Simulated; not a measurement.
# Angle-resolved view of monolayer H-MoSe2, strain +2 %

How far below the vacuum do the levels of monolayer H-MoSe2, strain +2 % lie, and where along the normal do they sit?

Main program and level: unnamed code; DFT, PBEsol, plane-wave PAW, scalar-relativistic; PAW set soft_1.

**1. Set-up**

Symmetry: R3m, No. 160, trigonal system. The conventional cell has a = 3.292 Å, b = 3.292 Å, c = 19.392 Å, α = 90.00°, β = 90.00°, γ = 120.00°. Mo has 6 Se at 2.49 Å nearest. Nearest to Se lie 3 Mo at 2.49 Å. Nearest to Se lie 3 Mo at 2.49 Å. Farther neighbours and most contacts between anions are not listed.

**2. The crystal that the slab is cut from**

The crystal itself, as given and without relaxation, is the reference for what the surface changes.

Input file input.yaml:

```yaml
crystal:
  lattice:
    - [1.6460009463, 0.9503190894, 6.464]
    - [-1.6460009463, 0.9503190894, 6.464]
    - [0.0, -1.9006381789, 6.464]
  atoms:
    - { symbol: Mo, position: [0.3333, 0.3333, 0.3333] }
    - { symbol: Se, position: [0.5833, 0.5833, 0.5833] }
    - { symbol: Se, position: [0.7496333333, 0.7496333333, 0.7496333333] }
kpoints:
  mp_grid: { grid: [8, 8, 8] }
scf:
  occupations: { method: fermi_dirac, width: 0.02 }
  n_extra_bands: 4
hamiltonian:
  xc: pbesol
  pseudopotentials: { kind: paw, paw: { folder: soft_1 }, xc_functional: pbe }
output:
  forces: true
  stress: true
```

Command:

```bash
dft run input.yaml --threads 4 --pin off --max-ram 11264MiB --backend cpu --events-out ev --progress --plain --runs-dir out
```

Numbers of over 12 decimals in the logs are rounded to 6 here.

Log:

```text
basis.fft_grid_basis auto: the FFT boxes are laid along the combinations [[1, 0, -1], [0, 1, -1], [0, 0, 1]] of the cell's own vectors, 3.292, 3.292 and 6.738 Å long. The dense box has 24×24×48 points. Along the cell's own vectors, as sized, it would have 48×48×48, 4.00 times as many. Of the 6 symmetry operations that the crystal satisfies within crystal.symmetry.tolerance (time reversal apart; of a slab, those that  [...]
scf.n_extra_bands = 4 over 23 filled bands (N_el = 46.0): the run solves 27 bands
Engine: dft, aarch64-unknown-linux-gnu
Pseudopotentials: kind: paw
Pseudopotential: Mo, paw, valence charge 14, recommended cutoff 420 eV (normal), soft_1/Mo.paw
Pseudopotential: Se, paw, valence charge 16, recommended cutoff 420 eV (normal), soft_1/Se.paw
Functional definition: PBEsol
  exchange = pbesol_x
  correlation = pbesol_c
Crystal: 3 atoms, lattice volume = 60.667 Å³
Basis set: ecut = 420 eV, 1209 PW (Γ), FFT grids on a1−a3, a2−a3, a3, exchange–correlation on 48×48×96 points (8 copies of the dense FFT grid, shifted against one another)
Bands: 27, of which v1, the nominal top of the filled ones, is band 23 counted from 1 (22 counted from 0)
Symmetry: 6 space group operations
Space group: R3m (ITA 160), of the structure as read, at distance tolerance 3.9e-5 Å
k-points: 65 of 512 (time reversal used)
Non-local potential: Mo, projectors of the file, l = 0: 3, l = 1: 2, l = 2: 2, l = 3: 1
Non-local potential: Se, projectors of the file, l = 0: 2, l = 1: 2, l = 2: 3, l = 3: 1
PAW form: soft (Blöchl's): semilocal exchange-correlation on the pseudo side does not see the compensation charge
PAW frozen core: Mo, regenerated for the run's functional, and the local potential with it (the file was generated under x = pbe(κ = 0.804, μ = 0.219515), c = pbe(β = 0.066725))
PAW frozen core: Se, regenerated for the run's functional, and the local potential with it (the file was generated under x = pbe(κ = 0.804, μ = 0.219515), c = pbe(β = 0.066725))
PAW one-centre angular grid: Mo, 590 points (default); XC on 64 Gauss nodes
PAW one-centre angular grid: Se, 590 points (default); XC on 64 Gauss nodes
Initial density: superposition of atomic densities (chi_scale 0.1, normalization cell, long waves kept (reshape's long-wave potential 0.08 eV rms))
Initial wavefunctions: pseudopotential atomic-orbital guess
Functional: x = pbesol(κ = 0.804, μ = 0.123457), c = pbesol(β = 0.046)
SCF iter   1: F=—  HF=-15748.760593 eV  |F-HF|=—  |Δ(HF+E_count)|=         —  Δρ=4.32e-2  dr2=2.50e0  ethr=3.10e-3  ⟨swp⟩=6.1  Hψ=7221  notcnv=0
preconditioner: auto → Resta (q_TF=auto, 2.605 Å⁻¹)  ε∞=7.2  [insulator: Δε(μ)=0.617 eV  Ē_g=8.105 eV  σ=0.020 eV  W_gap=1.00  n_scr=22 (ndim 8)  ℏωp=20.2 eV  f_vac=0.028  D(μ)=0.00/eV (n_scr^D=0)  ε∞_Penn≈7.2]
SCF iter   2: F=—  HF=-15748.282037 eV  |F-HF|=—  |Δ(HF+E_count)|=   4.79e-1  Δρ=2.60e-2  dr2=7.97e-1  ethr=3.10e-3  ⟨swp⟩=2.0  Hψ=2535  notcnv=0
SCF iter   3: F=—  HF=-15748.058227 eV  |F-HF|=—  |Δ(HF+E_count)|=   2.24e-1  Δρ=6.53e-3  dr2=6.28e-2  ethr=1.73e-3  ⟨swp⟩=2.1  Hψ=2476  notcnv=0
SCF iter   4: F=—  HF=-15748.050890 eV  |F-HF|=—  |Δ(HF+E_count)|=   7.34e-3  Δρ=3.20e-3  dr2=9.97e-3  ethr=1.36e-4  ⟨swp⟩=2.5  Hψ=2984  notcnv=0
SCF iter   5: F=—  HF=-15748.050461 eV  |F-HF|=—  |Δ(HF+E_count)|=   4.30e-4  Δρ=9.21e-4  dr2=1.08e-3  ethr=2.17e-5  ⟨swp⟩=2.0  Hψ=2292  notcnv=0
SCF iter   6: F=—  HF=-15748.050700 eV  |F-HF|=—  |Δ(HF+E_count)|=   2.40e-4  Δρ=2.70e-4  dr2=6.55e-5  ethr=2.35e-6  ⟨swp⟩=2.0  Hψ=2684  notcnv=0
SCF iter   7: F=—  HF=-15748.050733 eV  |F-HF|=—  |Δ(HF+E_count)|=   3.31e-5  Δρ=1.06e-4  dr2=7.66e-6  ethr=1.42e-7  ⟨swp⟩=2.0  Hψ=3185  notcnv=0
SCF iter   8: F=—  HF=-15748.050740 eV  |F-HF|=—  |Δ(HF+E_count)|=   6.94e-6  Δρ=5.05e-5  dr2=1.33e-6  ethr=1.66e-8  ⟨swp⟩=2.0  Hψ=3177  notcnv=0
SCF iter   9: F=-15748.050742 eV  HF=-15748.050742 eV  |F-HF|=1.27e-8  |Δ(HF+E_count)|=   2.17e-6  Δρ=1.24e-5  dr2=9.42e-8  ethr=2.17e-10  ⟨swp⟩=3.6  Hψ=7532  notcnv=0
SCF 1 converged in 9 iterations: F = -15748.050742 eV  dr2 = 9.42e-8
  greatest PAW one-centre occupation: 1.000 electrons in one spin orbital (limit 2), on the Se atom at site 2 (counted from 0), in its partial waves of l = 2
SCF converged after 9 iterations
Free energy (F): -15748.050742 eV
Harris-Foulkes:  -15748.050742 eV  (|F-HF|=1.27e-8)
Internal energy: -15748.050742 eV  (E = F + TS)
E sigma→0 (E₀):  -15748.050742 eV
Fermi energy:    12.501566 eV
--- Per-component energies (eV) ---
  E_band       = -839.509893
  E_kinetic    = 646.948876
  E_local      = -6538.333364  (includes V_loc(G=0)·N_el)
  E_nonlocal   = -554.732663
  E_hartree    = 3273.867798
  E_xc         = -345.827420
  E_vxc        = -401.826844  (∫ρ·V_xc dr)
  E_paw        = -7327.020584  (= ΣΔE_a)
  E_vpaw       = -539.302561  (= ΣTr[D̂ρ^β])
  E_aug_tail   = -0.000709  (compensation charges beyond the density's cutoff)
  E_ewald      = -4905.178879
  E_core_change = 2.226204  (= ΣΔE_core)
  E_smearing   = -0.000000  (= −TS)
  E_closure    = 0.000000  (closes the sum)
  Σ components = -15748.050742   (vs F -15748.050742, Δ=0.00e0)
--- Forces (eV/Å), atoms counted from 1 ---
  atom   1  Mo     0.00000000     0.00000000    -0.10814116
  atom   2  Se     0.00000000     0.00000000    -0.70332444
  atom   3  Se     0.00000000    -0.00000000     0.81136952
  max |Σ_I F_I| component: 9.61e-5 eV/Å
--- Stress (GPa, compression-positive) ---
        1.076457       0.000000       0.000000
        0.000000       1.076457      -0.000000
        0.000000      -0.000000       6.464625
  P = ⅓ Tr σ = 2.8725 GPa (28.725 kbar)
```

The job ended after 2.4 s (4 threads of Arm Neoverse V2, shared host; peak memory 0.38 GiB).

Reading the cycles: dr2 is the Hartree energy of the density residual (eV), the measure of convergence; HF is the Harris–Foulkes estimate of the energy, which meets the free energy F at convergence.

Numbers from this step:

- free energy: -15748.0507 eV
- Fermi energy: 12.50 eV
- gap by band count: 0.9517 eV
- symmetry operations: 6
- pressure: 2.873 GPa

Forces of up to 0.81 eV/Å remain, so this geometry is not at rest at this level. At 2.9 GPa the cell is away from the equilibrium volume of this level: left free, it would expand.

**3. Relaxing the atoms**

System of this step: MoSe2. The cell holds 3 atoms: 2 Se and 1 Mo. Cell: a = 3.358 Å, b = 3.358 Å, c = 18.226 Å, α = 90.0°, β = 90.0°, γ = 120.0°. It derives from MoSe2. How the cell was made: sheets cut from a layered crystal; 1 sheet; biaxial strain (%): 2. Regions: L1, 1 atom (1 Se); L2, 1 atom (1 Mo); L3, 1 atom (1 Se). Vacuum lies along c.

Levels and vacuum steps follow bond lengths, so the atoms are relaxed first. A dispersion term is on.

Input file input.yaml:

```yaml
crystal:
  lattice:
    - [3.3578419309, 0.0, 0.0]
    - [-1.6789209649, 2.9079764134, 0.0]
    - [0.0, 0.0, 18.2255359994]
  atoms:
    - { symbol: Se, position: [0.0, 0.0, 0.588489469] }
    - { symbol: Mo, position: [0.333333333, 0.666666667, 0.499822666] }
    - { symbol: Se, position: [0.0, 0.0, 0.411510531] }
kpoints:
  mp_grid: { grid: [6, 6, 1] }
scf:
  occupations: { method: fermi_dirac, width: 0.02 }
  n_extra_bands: 8
hamiltonian:
  xc: pbesol
  pseudopotentials: { kind: paw, paw: { folder: soft_1 }, xc_functional: pbe }
  dispersion: d3bj
output:
  forces: true
  write_potential: true
  volumetric_format: []
relax:
  f_tol: 0.03
  max_steps: 45
```

Log:

```text
[...]
Crystal: 3 atoms, lattice volume = 177.964 Å³
Basis set: ecut = 420 eV, 3517 PW (Γ), exchange–correlation on 48×48×250 points (8 copies of the dense FFT grid, shifted against one another)
Bands: 31, of which v1, the nominal top of the filled ones, is band 23 counted from 1 (22 counted from 0)
Symmetry: 6 space group operations
[...]
k-points: 7 of 36 (time reversal used)
[...]
SCF iter   1: F=—  HF=-15749.907366 eV  |F-HF|=—  |Δ(HF+E_count)|=         —  Δρ=4.23e-2  dr2=4.76e0  ethr=3.10e-3  ⟨swp⟩=9.1  Hψ=1038  notcnv=0
[...]
SCF iter   8: F=-15748.792169 eV  HF=-15748.792174 eV  |F-HF|=4.64e-6  |Δ(HF+E_count)|=   1.60e-5  Δρ=5.88e-5  dr2=9.17e-6  ethr=4.89e-8  ⟨swp⟩=11.0  Hψ=1664  notcnv=0
SCF 1 converged in 8 iterations: F = -15748.792169 eV  dr2 = 9.17e-6
[...]
relax step   1: F+E_penalty+E_count = -15748.79216893 eV  Δ(F+E_penalty+E_count) = +0.000e0 eV  max|allowed force component| = 3.130e-1 eV/Å  Δτ_max = 0.0000 Å  (8 SCF iters, dr2 threshold 2.25e-5 eV, accepted)
[...]
iter 1 solved again at ethr=1.59e-5 eV; its pass at ethr=3.10e-3 eV (dr2=7.31e-3 eV) is discarded
[...]
SCF iter   6: F=-15748.790249 eV  HF=-15748.790251 eV  |F-HF|=1.60e-6  |Δ(HF+E_count)|=   5.53e-6  Δρ=1.88e-5  dr2=2.40e-6  ethr=1.33e-8  ⟨swp⟩=10.4  Hψ=1536  notcnv=0
SCF 2 converged in 6 iterations: F = -15748.790249 eV  dr2 = 2.40e-6
[...]
relax step   2: F+E_penalty+E_count = -15748.79024946 eV  Δ(F+E_penalty+E_count) = +1.919e-3 eV  max|allowed force component| = 3.481e-1 eV/Å  Δτ_max = 0.0367 Å  (6 SCF iters, dr2 threshold 6.12e-6 eV, rejected (line search))
SCF iter   1: F=—  HF=-15748.797011 eV  |F-HF|=—  |Δ(HF+E_count)|=         —  Δρ=9.31e-4  dr2=2.10e-3  ethr=4.53e-5  ⟨swp⟩=3.4  Hψ=455  notcnv=0  defer=27
[...]
SCF iter   8: F=-15748.796479 eV  HF=-15748.796479 eV  |F-HF|=7.37e-9  |Δ(HF+E_count)|=   2.72e-8  Δρ=1.31e-6  dr2=9.30e-9  ethr=2.17e-10  ⟨swp⟩=10.0  Hψ=1292  notcnv=0
SCF 3 converged in 8 iterations: F = -15748.796479 eV  dr2 = 9.30e-9
relax step   3: F+E_penalty+E_count = -15748.79647909 eV  Δ(F+E_penalty+E_count) = -4.310e-3 eV  max|allowed force component| = 7.902e-3 eV/Å  Δτ_max = 0.0163 Å  (8 SCF iters, accepted)
NSCF: frozen V_eff on 7 k-points
the band table was solved once a step of the walk had ended and its energy, with any forces and stress, was formed, with the checks that follow a solve (1455 applications of the Hamiltonian). They found nothing against the state; the energy, forces and stress were not computed again (output.eigenvalues in the input reference)
WARN: The output density's exchange-correlation potential varies sharply where the density is thin. Do not read a vacuum level from v_tot or v_xc, or from such a field of the output density. On a cell that repeats whose density bears no net charge and no dipole along the vacuum's axis use v_es (v_loc + v_h of the components); under efield.dipole_correction with no amplitude use v_es + v_field, which holds any externa [...]
SCF converged after 8 iterations
Free energy (F): -15748.796479 eV
[...]
Internal energy: -15748.796479 eV  (E = F + TS)
E sigma→0 (E₀):  -15748.796479 eV
Fermi energy:    0.955132 eV
[...]
--- Forces (eV/Å), atoms counted from 1 ---
  atom   1  Se     0.00000000     0.00000000     0.00087189
  atom   2  Mo    -0.00000000    -0.00000000     0.00701744
  atom   3  Se     0.00000000     0.00000000    -0.00790810
  max |Σ_I F_I| component: 1.88e-5 eV/Å
--- Band table (eV; the first three rows and the last of 7) ---
  k-point 0: bands = [... 19 lower, -1.2530, -0.9744, -0.9744, 0.2941, 3.1089, 3.1089, 3.4226, 3.4226, ... 4 higher]
  k-point 1: bands = [... 19 lower, -1.6379, -1.4763, -0.5885, 0.0276, 2.5019, 2.6120, 2.9402, 3.6029, ... 4 higher]
  k-point 2: bands = [... 19 lower, -2.2201, -1.1309, -0.8851, -0.5922, 2.2766, 2.3424, 3.3277, 4.2220, ... 4 higher]
  k-point 6: bands = [... 19 lower, -3.0840, -2.4825, -1.6089, 0.2995, 1.6043, 3.0894, 3.3787, 4.6216, ... 4 higher]
--- Relaxed structure (3 steps of the walk, 2 accepted, 0 SCFs on fresh bases) ---
  F+E_penalty+E_count = -15748.79647909 eV   max|allowed force component| = 7.902e-3 eV/Å
  atoms:
    - { symbol: Se, position: [-2.435607461218194e-17, -1.2335811399084736e-17, 0.589275] }
    - { symbol: Mo, position: [0.333333, 0.666667, 0.499931] }
[...]
```

Elapsed: 2.7 s, on 4 threads; peak memory 0.46 GiB.

Step by step:

| step | energy less that of the first step (eV) | largest force component (eV/Å) |
| --- | --- | --- |
| 1 | 0.0000 | 0.3130 |
| 2 | 0.0019 | 0.3481 |
| 3 | -0.0043 | 0.0079 |

Relaxation step 2 was tried and not accepted.

The run keeps the 6 symmetry operations that it works with, so distortions that break them were not tested.

The atoms that moved most (Å):

| atom | dx | dy | dz | length |
| --- | --- | --- | --- | --- |
| Se3 | 0.000 | 0.000 | -0.016 | 0.016 |
| Se1 | 0.000 | 0.000 | 0.014 | 0.014 |

Final coordinates:

```cif
data_structure
_symmetry_space_group_name_H-M 'P 1'
_symmetry_Int_Tables_number 1
_cell_length_a 3.3578
_cell_length_b 3.3578
_cell_length_c 18.2255
_cell_angle_alpha 90.000
_cell_angle_beta 90.000
_cell_angle_gamma 120.000
_cell_volume 177.96
loop_
_atom_site_label
_atom_site_type_symbol
_atom_site_fract_x
_atom_site_fract_y
_atom_site_fract_z
_atom_site_occupancy
Se1 Se 0.00000 0.00000 0.58927 1
Mo2 Mo 0.33333 0.66667 0.49993 1
Se3 Se 0.00000 0.00000 0.41062 1
```

A gap read on the k-mesh alone can miss the band edges.

Numbers from this step:

| Quantity | Value |
| --- | --- |
| free energy | -15748.7965 eV |
| Fermi energy | 0.9551 eV |
| gap on the k-mesh | 1.305 eV |
| ionisation potential, upper face | 5.498 eV |
| upper vacuum level less the lowest empty level (Kohn–Sham affinity) | 4.193 eV |
| ionisation potential, lower face | 5.498 eV |

The relaxation ends 1.4 meV an atom lower, with a largest force component of 0.0079 eV/Å.

**4. Bands by layer**

The main run: bands along the zone's path, the projected DOS and the planar potential.

Input file input.yaml:

```yaml
crystal:
  lattice:
    - [3.3578419305, -3.0e-10, 0.0]
    - [-1.678920965, 2.9079764139, 0.0]
    - [0.0, 0.0, 18.2255359994]
  atoms:
    - { symbol: Se, position: [0.0, 0.0, 0.5892749336] }
    - { symbol: Mo, position: [0.3333333333, 0.6666666667, 0.4999312054] }
    - { symbol: Se, position: [0.0, 0.0, 0.410616527] }
kpoints:
  mp_grid: { grid: [12, 12, 1] }
scf:
  occupations: { method: fermi_dirac, width: 0.02 }
  n_extra_bands: 8
hamiltonian:
  xc: pbesol
  pseudopotentials: { kind: paw, paw: { folder: soft_1 }, xc_functional: pbe }
output:
  forces: true
  write_potential: true
  volumetric_format: []
  dos:
    projected: true
    de: 0.05
    e_range: [-30, 12]
    method: { smearing: { sigma: 0.12, scheme: gaussian } }
  eigenstates:
    kpoints:
      - [0.33333333, 0.33333333, 0.0]
      - [0.31666667, 0.31666667, 0.0]
      - [0.3, 0.3, 0.0]
      - [0.28333333, 0.28333333, 0.0]
      - [0.26666667, 0.26666667, 0.0]
      - [0.25, 0.25, 0.0]
      # [... 40 more points ...]
      - [0.36666667, 0.26666667, 0.0]
      - [0.35, 0.3, 0.0]
    e_range: [-8.0, 6.0]
    unfold:
      supercell_matrix: [[1, 0, 0], [0, 1, 0], [0, 0, 1]]
      layers:
        axis: 3
        edges: [0.191144, 0.432946, 0.467025, 0.532867, 0.567028, 0.808747]
```

Log:

```text
Warning: the atoms were moved onto the symmetric positions of the space group found under crystal.symmetry.tolerance 1.0e-5 (fractional; no operation is sought that the atoms, as they stand in a round, miss by more than twice it, and no atom is moved by as much as it), and the run uses the moved positions. Before a round's move an operation carried an atom to 3.53e-4 Å from where it should land, the largest such dist [...]
[...]
Crystal: 3 atoms, lattice volume = 177.964 Å³
Basis set: ecut = 420 eV, 3517 PW (Γ), exchange–correlation on 48×48×250 points (8 copies of the dense FFT grid, shifted against one another)
Bands: 31, of which v1, the nominal top of the filled ones, is band 23 counted from 1 (22 counted from 0)
Symmetry: 12 space group operations
[...]
k-points: 19 of 144 (time reversal used)
[...]
SCF iter   1: F=—  HF=-15749.119003 eV  |F-HF|=—  |Δ(HF+E_count)|=         —  Δρ=4.26e-2  dr2=4.87e0  ethr=3.10e-3  ⟨swp⟩=9.2  Hψ=2942  notcnv=0
[...]
SCF iter   9: F=-15747.984712 eV  HF=-15747.984712 eV  |F-HF|=2.32e-9  |Δ(HF+E_count)|=   3.20e-7  Δρ=3.11e-6  dr2=2.09e-8  ethr=2.17e-10  ⟨swp⟩=17.7  Hψ=5127  notcnv=0
SCF 1 converged in 9 iterations: F = -15747.984712 eV  dr2 = 2.09e-8
[...]
SCF converged after 9 iterations
Free energy (F): -15747.984712 eV
[...]
Internal energy: -15747.984712 eV  (E = F + TS)
E sigma→0 (E₀):  -15747.984712 eV
Fermi energy:    0.956231 eV
[...]
--- Forces (eV/Å), atoms counted from 1 ---
  atom   1  Se    -0.00000000     0.00000000     0.05761109
  atom   2  Mo     0.00000000    -0.00000000     0.00000000
  atom   3  Se    -0.00000000     0.00000000    -0.05761109
  max |Σ_I F_I| component: 2.08e-17 eV/Å
--- Band table (eV; the first three rows and the last of 19) ---
  k-point 0: bands = [... 19 lower, -1.2538, -0.9745, -0.9745, 0.2942, 3.1084, 3.1084, 3.4213, 3.4213, ... 4 higher]
  k-point 1: bands = [... 19 lower, -1.6891, -1.1228, -0.6711, 0.2438, 2.8524, 3.0397, 3.2582, 3.2792, ... 4 higher]
  k-point 2: bands = [... 19 lower, -1.6390, -1.4765, -0.5893, 0.0275, 2.5008, 2.6117, 2.9389, 3.6023, ... 4 higher]
  k-point 18: bands = [... 19 lower, -3.0851, -2.4832, -1.6096, 0.2981, 1.6048, 3.0889, 3.3772, 4.6216, ... 4 higher]
```

Wall time 8.1 s (4 threads); peak memory 0.54 GiB.

Numbers from this step:

| Property | Result |
| --- | --- |
| free energy | -15747.9847 eV |
| Fermi energy | 0.9562 eV |
| symmetry operations | 12 |
| gap on the k-mesh | 1.307 eV |
| zero of energy | valence-band maximum |
| share of occupied states in no projected shell | 0.0094 of the occupied states in the window |
| ionisation potential, upper face | 5.500 eV |
| ionisation potential, lower face | 5.500 eV |

A(k,E), total over k along the path and E. Zero: valence-band maximum.

Ten even steps from '_' (0.02 eV⁻¹) to '@' (5.23 eV⁻¹), each cell a mean:
```
__....::::::::..____________________::::::------------::..__
..____________..::::....::......::::..__..::::::::--::____..
++++==::..______..--##@@@@@@##==..__..::..__________..++++++
__..::----==++++****++::..::==******==....::::::::--::..____
____..--========--..____________::--==++++==--------::..____
::::..________________________________________________::::::
____________________________________________________________
____________________________________________________________
::::::..________::--::::::::::--::______________..::::::::::
______::----++++==--::______..::::----::::==++++--..________
______..--::..____..::++**++--....--==**==::....::..________
::::::..__..::------------==----==--::..::::------++--::::::
..______::::__..==++**++++++**++::::--::____________::____..
------==::::--------::..__..::----..__..::::::::::::::++----
--==++----::--::--..____________::--::____________....::----
----....--++--::__________________..--++==----------::::----
--..__::::......____________________....::--::......____..--
--==++==--::::::::::__________..::::::::..__..::::::--++++--
__________________..::::::::::..________..::::::::::::..____
______________________________________________....__________
____________________________________________________________
____________________________________________________________
```
Columns: k along the path (Å⁻¹) from 0 to 2.95; rows upwards: E (eV) from -7.04 to 4.14.

A(k,E), top over k along the path and E. Zero: valence-band maximum.

Ten even steps from '0' (0.00 eV⁻¹) to '9' (1.47 eV⁻¹), each cell a mean:
```
000112210000000000122222321100
000000012211211122101111121000
332110000379997410111000001233
001112234542114554200000000000
000122232100000012232100000000
000000000000000000000000000000
000000000000000000000000000000
000000000000000000000000000000
000000001111111110000000011100
000012343320001222111244200000
000232100023332113453211210000
222101221223332222112333354222
100021012332223311110000002001
433421232110001121011221222544
335322321000000012200000001233
331135310000000001353222222233
310221100000000000002321110013
345322112100000122121012223543
000000000012221100001222222100
000000000000000000000001100000
000000000000000000000000000000
000000000000000000000000000000
```
Columns: k along the path (Å⁻¹) from 0 to 2.95; rows upwards: E (eV) from -7.04 to 4.14.

[end of part 1 of 2]

[Logs are printed without paths, hosts, clocks, repeated set-up lines and the standing remarks that a program may print on its own settings, such as how far it seeks lower states.]

[Hosts, paths, dates, database ids (printed as entryN), source tags and the programs' standing remarks are cut or masked in the printed files.]

[Maps of the electrostatic potential energy from the program leave out the sawtooth potential of an applied field or a dipole correction, so their vacuum need not be flat; work functions include it.]
